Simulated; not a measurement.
# SrMoO3 (Pm-3m): phonons and vibrational spectra, part 3 of 3

Wanted: phonon frequencies of SrMoO3 (Pm-3m) and what follows from them.

DFT PBEsol, scalar-relativistic, plane waves, PAW; PAW set soft_1.

So far, highest frequency on the path or at a solved wavevector (cm⁻¹): step 6 (response at finite wavevector) 714.

## Step 7: Isotope substitution, element Mo, natural mass 95.95 amu

An isotope changes the mass and not the force constants, so no new electronic calculation is needed; the shifts show which modes move this element.

The same force constants with the mass of Mo changed from 95.950 to 99.907 u (phonopy, no LO-TO term). Both lists are sorted by frequency; levels can cross, so a row need not hold one and the same mode. Modes under 3 cm⁻¹ are left out. Isotope shifts, by row, the first 40 of 57 rows:

```
       q  rank  natural mass (cm⁻¹)  changed mass (cm⁻¹)
   0 0 0     4                104.8                104.3
   0 0 0     5                104.8                104.3
   0 0 0     6                104.8                104.3
   0 0 0     7                315.6                315.6
   0 0 0     8                315.6                315.6
   0 0 0     9                315.6                315.6
   0 0 0    10                383.9                381.8
   0 0 0    11                383.9                381.8
   0 0 0    12                383.9                381.8
   0 0 0    13                643.9                642.8
   0 0 0    14                643.9                642.8
   0 0 0    15                643.9                642.8
0 0 0.25     1                62.47                62.14
0 0 0.25     2                62.47                62.14
0 0 0.25     3                108.2                107.3
0 0 0.25     4                108.2                107.3
0 0 0.25     5                109.2                109.1
0 0 0.25     6                176.3                174.1
0 0 0.25     7                308.9                308.9
0 0 0.25     8                308.9                308.9
0 0 0.25     9                328.4                328.4
0 0 0.25    10                371.8                  370
0 0 0.25    11                371.8                  370
0 0 0.25    12                  430                427.5
0 0 0.25    13                638.2                637.1
0 0 0.25    14                638.2                637.1
0 0 0.25    15                  687                686.3
0 0 -0.5     1                81.69                81.69
0 0 -0.5     2                81.69                81.69
0 0 -0.5     3                120.8                119.1
0 0 -0.5     4                120.8                119.1
0 0 -0.5     5                134.2                134.2
0 0 -0.5     6                228.5                225.2
0 0 -0.5     7                286.9                286.9
0 0 -0.5     8                286.9                286.9
0 0 -0.5     9                338.3                338.3
0 0 -0.5    10                359.5                358.1
0 0 -0.5    11                359.5                358.1
0 0 -0.5    12                  456                453.3
0 0 -0.5    13                630.2                629.1
```

A mode of this element alone would shift by -2.00 %. The highest zone-centre frequency without the field goes from 643.9 to 642.8 cm⁻¹ (-0.2 %). The product of the frequency ratios over all optical modes at Γ is 0.965; the product rule, (m/m′)^(3k/2) (M′/M)^(3/2) with k = 1 such atoms and M the mass of the cell, gives 0.965.

## Step 8: Isotope substitution, element O, natural mass 15.999 amu

The same for O, from 16.00 to 18.00 u.

A mode of this element alone would shift by -5.72 %. The highest zone-centre frequency without the field goes from 643.9 to 610.4 cm⁻¹ (-5.2 %). The product of the frequency ratios over all optical modes at Γ is 0.612; the product rule, (m/m′)^(3k/2) (M′/M)^(3/2) with k = 3 such atoms and M the mass of the cell, gives 0.612.

## Step 9: Another isotope, element Sr, natural mass 87.62 amu

The same for Sr, from 87.62 to 85.91 u.

The same force constants with the mass of Sr changed from 87.620 to 85.909 u (phonopy, no LO-TO term). Both lists are sorted by frequency; levels can cross, so a row need not hold one and the same mode. Modes under 3 cm⁻¹ are left out. Isotope shifts, by row, the first 40 of 57 rows:

```csv
q,rank,natural mass (cm⁻¹),changed mass (cm⁻¹)
0 0 0,4,104.8,105.4
0 0 0,5,104.8,105.4
0 0 0,6,104.8,105.4
0 0 0,7,315.6,315.6
0 0 0,8,315.6,315.6
0 0 0,9,315.6,315.6
0 0 0,10,383.9,383.9
0 0 0,11,383.9,383.9
0 0 0,12,383.9,383.9
0 0 0,13,643.9,643.9
0 0 0,14,643.9,643.9
0 0 0,15,643.9,643.9
0 0 0.25,1,62.47,62.86
0 0 0.25,2,62.47,62.86
0 0 0.25,3,108.2,108.5
0 0 0.25,4,108.2,108.5
0 0 0.25,5,109.2,110.2
0 0 0.25,6,176.3,176.4
0 0 0.25,7,308.9,308.9
0 0 0.25,8,308.9,308.9
0 0 0.25,9,328.4,328.4
0 0 0.25,10,371.8,371.8
0 0 0.25,11,371.8,371.8
0 0 0.25,12,430,430
0 0 0.25,13,638.2,638.2
0 0 0.25,14,638.2,638.2
0 0 0.25,15,687,687
0 0 -0.5,1,81.69,82.5
0 0 -0.5,2,81.69,82.5
0 0 -0.5,3,120.8,120.8
0 0 -0.5,4,120.8,120.8
0 0 -0.5,5,134.2,135.5
0 0 -0.5,6,228.5,228.5
0 0 -0.5,7,286.9,286.9
0 0 -0.5,8,286.9,286.9
0 0 -0.5,9,338.3,338.3
0 0 -0.5,10,359.5,359.5
0 0 -0.5,11,359.5,359.5
0 0 -0.5,12,456,456
0 0 -0.5,13,630.2,630.2
```

A mode of this element alone would shift by +0.99 %. The highest zone-centre frequency without the field goes from 643.9 to 643.9 cm⁻¹ (+0.0 %). The product of the frequency ratios over all optical modes at Γ is 1.019; the product rule, (m/m′)^(3k/2) (M′/M)^(3/2) with k = 1 such atoms and M the mass of the cell, gives 1.019.

## Step 10: Outcome

```yaml
space_group_after_relaxation_within_0p01_a: Pm-3m
volume_per_atom: 12.3 Å³
electronic_character: no gap on this mesh
highest_optical_mode_at_the_zone_centre_no_lo_to_term: 644 cm⁻¹
lowest_optical_zone_centre_mode: 105 cm⁻¹
lowest_mode_on_the_q_mesh_acoustic_modes_at_gamma_apart: -21.2 cm⁻¹
highest_frequency_on_the_path_or_at_a_solved_wavevector: 714 cm⁻¹
imaginary_modes_on_the_4x4x4_q_mesh: yes
```

What this shows: Modes are clearly imaginary (beyond 10i cm⁻¹) at 2 of the 10 irreducible wavevectors, most at q = (-0.5, -0.5, -0.5) (21.2i cm⁻¹), so this structure is not a minimum of the energy. The optical modes at Γ span 105 to 644 cm⁻¹. The highest mode in this list at Γ, 643.9 cm⁻¹, is mostly motion of O (91 % of the kinetic energy). Magnetic starts were tried first and their moments did not last, so the runs shown are non-magnetic; if the real compound is magnetic, its cell and modes can differ much. With no gap, or one that is small against the smearing, the frequencies hang on the k mesh and the smearing, most of all near Kohn anomalies. The PAW files were made for PBE and serve the other functionals too. A phonon run warned that its eigensolver left some bands unconverged in a pass. These are harmonic frequencies at zero temperature: anharmonic shifts, linewidths and thermal expansion are left out.

Measured cost of this study's runs, whether or not they are used above (SrMoO3, cutoff 420 eV), all on 4 threads of Arm Neoverse V2, shared host:

| run | level | atoms | k-mesh | q-mesh | runs | wall time |
| --- | --- | --- | --- | --- | --- | --- |
| SCF | PBEsol, spin-polarised | 5 | 8×8×8 | – | 1 | 2.7 s |
| SCF | PBEsol, spin-polarised | 10 | 8×8×8 | – | 1 | 28 s |
| SCF | PBEsol, spin-polarised | 10 | 8×8×4 | – | 1 | 21 s |
| SCF | PBEsol, spin-polarised | 5 | 4×4×4 | – | 1 | 1.5 s |
| cell relaxation | PBEsol | 5 | 6×6×6 | – | 1 | 3.6 s |
| cell relaxation | PBEsol | 5 | 10×10×10 | – | 1 | 6.8 s |
| cell relaxation | PBEsol | 5 | 12×12×12 | – | 1 | 9.6 s |
| DFPT phonons | PBEsol | 5 | 12×12×12 | – | 1 | 68 s |
| DFPT phonons | PBEsol | 5 | 12×12×12 | 4×4×4 | 1 | 30 min |
| SCF | PBEsol | 5 | 12×12×12 | – | 1 | 2.7 s |
| SCF | PBEsol | 10 | 10×10×10 | – | 17 | 5.2 to 19 s each |

[Logs are printed without paths, hosts, clocks, repeated set-up lines and the standing remarks that a program may print on its own settings, such as how far it seeks lower states.]

[Hosts, paths, dates, database ids (printed as entryN), source tags and the programs' standing remarks are cut or masked in the printed files.]
